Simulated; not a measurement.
# LaFe3B4O12: exchange against the Hubbard U, a fit and a prediction

One exchange coupling of LaFe3B4O12 was computed for several values of U. Fit a simple law to all rows but one, and predict the row left out.

Main program and level: unnamed code; PBEsol with U = 4.5 eV on Fe d; plane-wave spin-polarised DFT, collinear, default PAW files, exchange couplings from one run's states.

In doubt: couplings from runs with rigid moments are approximate, which bears on exchange couplings and what follows from them; warnings of the run leave room for a lower electronic state (in some of the runs), so energies may not be the lowest and differences between runs may mislead.

### Step 1. Set-up

It takes space group R32 (No. 155, trigonal). The conventional cell has a = 9.592 Å, b = 9.592 Å, c = 7.597 Å, α = 90.00°, β = 90.00°, γ = 120.00°. Nearest to La lie 6 O at 2.42 Å. Nearest to Fe lie 6 O at 1.94 to 2.06 Å. Nearest to B lie 3 O at 1.39 Å. Nearest to B lie 3 O at 1.35 to 1.38 Å. B has 3 O at 1.35 to 1.38 Å nearest. Farther neighbours and most contacts between anions are not listed.

### Step 2. The reference run

input.yaml reads:

```yaml
crystal:
  lattice:
    - [4.796, 2.768971891, 2.5323333333]
    - [-9.592, 5.537943782, 5.0646666666]
    - [-4.796, -2.7689718911, 5.0646666666]
  atoms:
    - { symbol: La, position: [0.0, 0.0, 0.0] }
    - { symbol: La, position: [0.0, 0.5, 0.0] }
    - { symbol: Fe, position: [0.5515, 0.22425, 0.0], spin: 3.9 }
    - { symbol: Fe, position: [0.5515, 0.72425, 0.0], spin: -3.9 }
    - { symbol: Fe, position: [0.0, 0.0515, 0.4485], spin: -3.9 }
    - { symbol: Fe, position: [0.0, 0.5515, 0.4485], spin: 3.9 }
    - { symbol: Fe, position: [0.4485, 0.72425, 0.5515], spin: -3.9 }
    - { symbol: Fe, position: [0.4485, 0.22425, 0.5515], spin: 3.9 }
    - { symbol: B, position: [0.5, 0.0, 0.5] }
    - { symbol: B, position: [0.5, 0.5, 0.5] }
    - { symbol: B, position: [0.947, 0.7765, 0.5] }
    - { symbol: B, position: [0.947, 0.2765, 0.5] }
    - { symbol: B, position: [0.5, 0.447, 0.053] }
    - { symbol: B, position: [0.5, 0.947, 0.053] }
    - { symbol: B, position: [0.053, 0.7765, 0.947] }
    - { symbol: B, position: [0.053, 0.2765, 0.947] }
    - { symbol: O, position: [0.3548, 0.0726, 0.5] }
    - { symbol: O, position: [0.3548, 0.5726, 0.5] }
    - { symbol: O, position: [0.5, 0.8548, 0.6452] }
    - { symbol: O, position: [0.5, 0.3548, 0.6452] }
    - { symbol: O, position: [0.6452, 0.0726, 0.3548] }
    - { symbol: O, position: [0.6452, 0.5726, 0.3548] }
    - { symbol: O, position: [0.9701, 0.91955, 0.3757] }
    - { symbol: O, position: [0.9701, 0.41955, 0.3757] }
    - { symbol: O, position: [0.3757, 0.37765, 0.2148] }
    - { symbol: O, position: [0.3757, 0.87765, 0.2148] }
    - { symbol: O, position: [0.2148, 0.7028, 0.9701] }
    - { symbol: O, position: [0.2148, 0.2028, 0.9701] }
    - { symbol: O, position: [0.6243, 0.37765, 0.0299] }
    - { symbol: O, position: [0.6243, 0.87765, 0.0299] }
    - { symbol: O, position: [0.7852, 0.7028, 0.6243] }
    - { symbol: O, position: [0.7852, 0.2028, 0.6243] }
    - { symbol: O, position: [0.0299, 0.91955, 0.7852] }
    - { symbol: O, position: [0.0299, 0.41955, 0.7852] }
    - { symbol: O, position: [0.0881, 0.20595, 0.5] }
    - { symbol: O, position: [0.0881, 0.70595, 0.5] }
    - { symbol: O, position: [0.5, 0.5881, 0.9119] }
    - { symbol: O, position: [0.5, 0.0881, 0.9119] }
    - { symbol: O, position: [0.9119, 0.20595, 0.0881] }
    - { symbol: O, position: [0.9119, 0.70595, 0.0881] }
magnetization:
  spin_polarized: true
kpoints:
  mp_grid: { grid: [6, 3, 6] }
  band_path:
    path:
      - [0.0, 0.0, 0.0]
      - [0.5, 0.0, 0.0]
      - [0.5, 0.5, 0.0]
      - [0.0, 0.0, 0.0]
      - [0.0, 0.0, 0.5]
      - [0.5, 0.5, 0.5]
      - [0.0, 0.5, 0.0]
    npoints: 11
hamiltonian:
  xc: pbesol
  hubbard:
    sites: [{ species: Fe, l: d, u_eff: 4.5, starting_ns: occupation_matrices }]
scf:
  occupations: { method: fermi_dirac, width: 0.02 }
  lower_state_search: "off"
output:
  write_bands: true
  eigenstates:
    nscf_kmesh: { grid: [6, 3, 6] }
    top_band: c214
    exchange_couplings: { magnetic: [{ species: Fe }], moments: rigid }
checkpoint:
  read: ground.run
```

The run is started by

```console
$ dft run input.yaml --threads 32 --pin off --max-ram 143360MiB --backend cuda --events-out ev --progress --plain --runs-dir out
```

Numbers of over 12 decimals in the logs are rounded to 6 here.

Log:

```text
Warning: checkpoint.read: this deck types DFT+U occupations (hamiltonian.hubbard.sites[].starting_ns) that are not shown to be those of the saved run. The run lays them and its moments on the saved charge alone, without the saved matrices and orbitals. Where it can, it adopts starting moments for atoms that the deck gives none. It can end on another state than the saved one. A deck that types no starting_ns takes the saved state as far as its other differences allow
[...]
k-point 39 ↓: bands = ["-83.0495", "-83.0491", "-83.0313", "-78.0208", "-78.0202", "-78.0094", "-49.1533", "-49.1521", "-49.1431", "-49.1415", "-49.1332", "-49.1260", "-49.1030", "-49.0969", "-49.0833", "-44.2300", "-44.2284", "-44.2276", "-44.2249", "-44.2177", "-44.2159", "-44.1960", "-44.1881", "-44.1816", "-22.2978", "-22.2930", "-11.5816", "-11.5291", "-11.4646", "-11.3918", "-11.2695", "-11.2004", "-10.9376", [...]
Occupation matrices written to <dir>
[key lines of the parts left out:]
SCF converged after 13 iterations
```

Elapsed: 24 s, on 1 × NVIDIA GB200 with 32 threads of Arm Neoverse V2, shared host; peak memory 5.4 GiB; 6.8 min of CPU time.

The state is antiferromagnetic, the couplings are taken by the formula for rigid moments, and E = −Σ J_ij e_i·e_j over ordered pairs of unit vectors. The series follows the Fe–Fe pairs at 3.17 Å that are the strongest in this run. The other runs read the same saved state with another U_eff and converge it again.

### Step 3. The series

| U (eV) | J (meV) | mean-field temperature (K) | largest moment (μB) | cheapest rotation on the mesh | gap |
| --- | --- | --- | --- | --- | --- |
| 0 | -17.37 | 311 | 3.73 | negative | open |
| 2.7 | ? | ? | ? | ? | ? |
| 4.5 | -9.425 | 173 | 3.93 | negative | open |
| 6.3 | -7.634 | 141 | 3.99 | negative | open |

The cheapest rotation is the lowest energy of a small turn of the moments; a negative one marks a state that is not the lowest by its couplings. Wanted: J at U = 2.7 eV.

### Step 4. The fit

As a first guess: antiferromagnetic exchange by virtual hops, direct or through an anion, goes as t²/(U + Δ) in its simplest form, with a hopping t and an offset Δ that U does not change. Then 1/|J| is a straight line in U: 1/|J| = a + b U.

| x = U | y = 1/\|J\| | x − x̄ | y − ȳ | fit |
| --- | --- | --- | --- | --- |
| 0 | 0.05757 | -3.6 | -0.0407 | 0.05687 |
| 4.5 | 0.1061 | 0.900 | 0.00788 | 0.1086 |
| 6.3 | 0.1310 | 2.70 | 0.0328 | 0.1292 |

With x̄ = 3.6 and ȳ = 0.09822, least squares gives b = Σ(x − x̄)(y − ȳ)/Σ(x − x̄)² = 0.01149 and a = ȳ − b x̄ = 0.05687. At x = 2.7 the line gives y = 0.08788, so J = -11.4 meV.

### Step 5. Outcome

| Property | Result |
| --- | --- |
| J predicted by the fit | -11.4 meV |
| J of the withheld run | -11.7 meV |
| mean-field temperature of the withheld run | 215 K |
| largest moment of the withheld run | 3.87 μB |
| its cheapest rotation and gap | negative, open |

The fit predicts -11.4 meV, and the withheld run gave -11.7 meV: a miss of 3.1 %. The line holds the rows used within 3 % of J. No offset Δ is read from this fit. In 4 of the 4 runs the program gave no Tyablikov temperature (state not lowest). In every row the state is not the lowest by its own couplings, so another order may lie lower. Where the cheapest rotation is negative the state is not the lowest by its own couplings, or nearly so, and the mean-field temperature can be that of another order; the fit is made on J alone.

Caveats: Couplings at rigid moments can miss size and sign. Temperatures are mean-field values for classical spins, which lie above the model's own transition. Against total energies, these couplings put the other orders at 0.64 meV («antiferro q=(0,1/2,1/2) +−+−+−», self-consistent 0.78), 15 meV («antiferro q=(0,0,1/2) +−+−−+», self-consistent 8.7), 23 meV («antiferro q=(0,1/2,1/2) +−+−−+», self-consistent 12) and 43 meV («ferro +++», self-consistent 25) a magnetic atom above «antiferro q=(0,1/2,1/2) +−−+−+» (free energies at a smearing of 0.02 eV; pairs out to 7.6 Å, the last 1 Å of which moves the sums by up to 0.41 meV; q in fractions of the reciprocal vectors of the smallest cell). The cell is a database entry; whether it is the phase that this substance takes at low temperature was not checked, so the results belong to this structure alone. The program's own search for lower states was off in the run that this rests on.

[Logs and program files are shortened in this print: banners, set-up blocks, solver, clock and traceback lines can be left out without a mark of their own.]

[Logs are printed without paths, hosts, clocks, repeated set-up lines and the standing remarks that a program may print on its own settings, such as how far it seeks lower states.]

[Hosts, paths, dates, database ids (printed as entryN), source tags and the programs' standing remarks are cut or masked in the printed files.]

[Where a cell is said to come from a database of computed structures, the database is the Materials Project.]
